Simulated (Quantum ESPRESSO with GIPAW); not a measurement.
# AlN: reducing one 15N shielding tensor by hand

A GIPAW calculation (PBEsol, plane-wave PAW, Quantum ESPRESSO with GIPAW in a patched development version; no macroscopic shape term) gives this shielding tensor, in ppm and Cartesian axes, for one N site of AlN (atom 3; bound to Al5; site symmetry -6m2):

```
     89.97        0.00        0.00
      0.00       89.97        0.00
      0.00        0.00       94.42
```

The cell is the P6_3/mmc form of a database entry, static and at 0 K.

**Task.** Find the isotropic shielding, the principal values, span and skew, and the reduced anisotropy and asymmetry.

1. The isotropic value is a third of the trace: (89.97 + 89.97 + 94.42) / 3 = 91.5 ppm.

2. Line positions depend to first order on the symmetric part alone, (σ + σᵀ)/2, which here differs from the tensor by rounding at most. Less the isotropic value it is

```
     -1.48        0.00        0.00
      0.00       -1.48        0.00
      0.00        0.00        2.97
```

3. For this traceless matrix D, let p = tr(D²)/6 = 2.200 and q = det(D)/2 = 3.264. With φ = arccos(q / p^(3/2)) / 3 = 0.00°, the eigenvalues are 2√p cos(φ + 120°·m): 3.0, -1.5 and -1.5. So σ11 = 90.0, σ22 = 90.0 and σ33 = 94.4 ppm.

4. Span Ω = σ33 − σ11 = 4.5 ppm. Skew κ = 3(σ_iso − σ22)/Ω = 1.00.

5. In the Haeberlen order, zz is the value farthest from σ_iso (94.4), yy the nearest (90.0). The reduced anisotropy is σ_zz − σ_iso = 3.0 ppm and η = (σ_yy − σ_xx)/(σ_zz − σ_iso) = 0.00. η = 0 and κ = ±1 follow from the axis through the site.

6. From the shielding alone, a static powder pattern of a rigid site is 4.5 ppm wide, with its peak 4.5 ppm from the most shielded edge.

Measured cost of this study's runs, whether or not they are used above (PBEsol, AlN, 4 atoms, k-mesh 8×8×6, cutoff 55 Ry), all on 4 MPI ranks of Arm Neoverse N1, shared host:

| program | run | wall time |
| --- | --- | --- |
| Quantum ESPRESSO's pw.x | SCF | 22 s |
| Quantum ESPRESSO's gipaw.x | NMR shieldings | 2.7 min |

Each time is that of one step. Some steps read the files of earlier runs, which need not all be listed here.

[Banner, clock, file and message-heading lines were taken out of the pw.x and gipaw.x logs.]

[Logs are printed without paths, hosts, clocks, repeated set-up lines and the standing remarks that a program may print on its own settings, such as how far it seeks lower states.]

[Hosts, paths, dates, database ids (printed as entryN), source tags and the programs' standing remarks are cut or masked in the printed files.]

[This study's Quantum ESPRESSO runs used a patched development version (8.0dev).]
